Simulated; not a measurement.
# Li3ClO (Pm-3m): vibrational entropy S against temperature, fitted and tested on a withheld row

System: Li3ClO (Pm-3m), 3 Li, 1 Cl and 1 O in the cell. Cell as run: a = 3.840, b = 3.840, c = 3.840 Å, angles 90.0, 90.0, 90.0°, 5 atoms. From the study “Li3ClO (Pm-3m): phonons and vibrational spectra”.

Method: DFT PBEsol, scalar-relativistic, plane waves, PAW. Settings shared by all rows: cutoff 420 eV, 6×6×6 k-mesh, 2×2×2 q-mesh, fixed occupations. Without the field, the optical modes at Γ span 151 to 558 cm⁻¹. With the macroscopic field of the longitudinal modes the top of the zone-centre spectrum lies at 650 cm⁻¹, against 558 cm⁻¹ without it. The q mesh stands for a supercell only 7.7 Å across, so branches between the solved wavevectors are rough. These are harmonic frequencies at zero temperature: anharmonic shifts, linewidths and thermal expansion are left out.

Harmonic thermodynamic functions per atom, from the density of states. Interpolated from a 2×2×2 q mesh, rough between the solved points.

The table, with one value held back:

```
temperature (K)  vibrational entropy S (J/mol-atom/K)
              0                                  0.00
             50                                  1.20
            100                                  5.35
            200                                 14.28
            300                                 21.81
            400                                 27.92
            500                                 32.96
            600                                 37.21
            700                                     ?
            800                                 44.08
            900                                 46.93
           1000                                 49.50
```

**Question.** What vibrational entropy S should the row at temperature = 700 K hold? Fit a suitable law to the other rows.

**Law.** At high temperature the harmonic entropy is S = 3R [ln(T/θ₀) + 1] + b/T², with kθ₀ the geometric mean of ħω, so S − 3R ln T is a straight line in 1/T² (3R = 24.943 J/(mol K), T in K). Only rows from 300 K up are used. In symbols, S − 3R ln T = c0 + c1 (10⁴/T²), with vibrational entropy S in J/mol-atom/K.

**Fit.** Least squares on 7 rows: the means are 0.0399084 for 10⁴/T² and -122.086 for S − 3R ln T; the sums about the means are Sxx = 0.00797109 and Sxy = 0.184956. So c1 = Sxy/Sxx = 23.2033 and c0 = -122.086 − c1 × 0.0399084 = -123.012.

```
temperature (K)    10⁴/T²  S − 3R ln T  computed     fit  computed − fit
            300   0.11111    -120.4617     21.81  21.838          -0.028
            400    0.0625    -121.5275     27.92  27.886           0.034
            500      0.04    -122.0535     32.96  32.930           0.030
            600  0.027778    -122.3512     37.21  37.194           0.016
            800  0.015625    -122.6569     44.08  44.087          -0.007
            900  0.012346    -122.7449     46.93  46.949          -0.019
           1000      0.01    -122.8029     49.50  49.523          -0.023
```

The intercept is 3R (1 − ln θ₀), so θ₀ = exp(1 − c0/3R) = 377 K, or 262 cm⁻¹.

**Prediction.** At temperature = 700 K, 10⁴/T² = 0.020408, the fit gives S − 3R ln T = -122.5385, so the law predicts 40.868 J/mol-atom/K. The computed value is 40.87 J/mol-atom/K, within one unit of its last digit of the prediction. The row lies between fitted rows, so this is an interpolation.

Run time: 32 s on 4 threads of Arm Neoverse V2, shared host (DFPT phonons, PBEsol, Li3ClO, 5 atoms, k-mesh 6×6×6, cutoff 420 eV, q-mesh 2×2×2).

[Logs are printed without paths, hosts, clocks, repeated set-up lines and the standing remarks that a program may print on its own settings, such as how far it seeks lower states.]

[Hosts, paths, dates, database ids (printed as entryN), source tags and the programs' standing remarks are cut or masked in the printed files.]
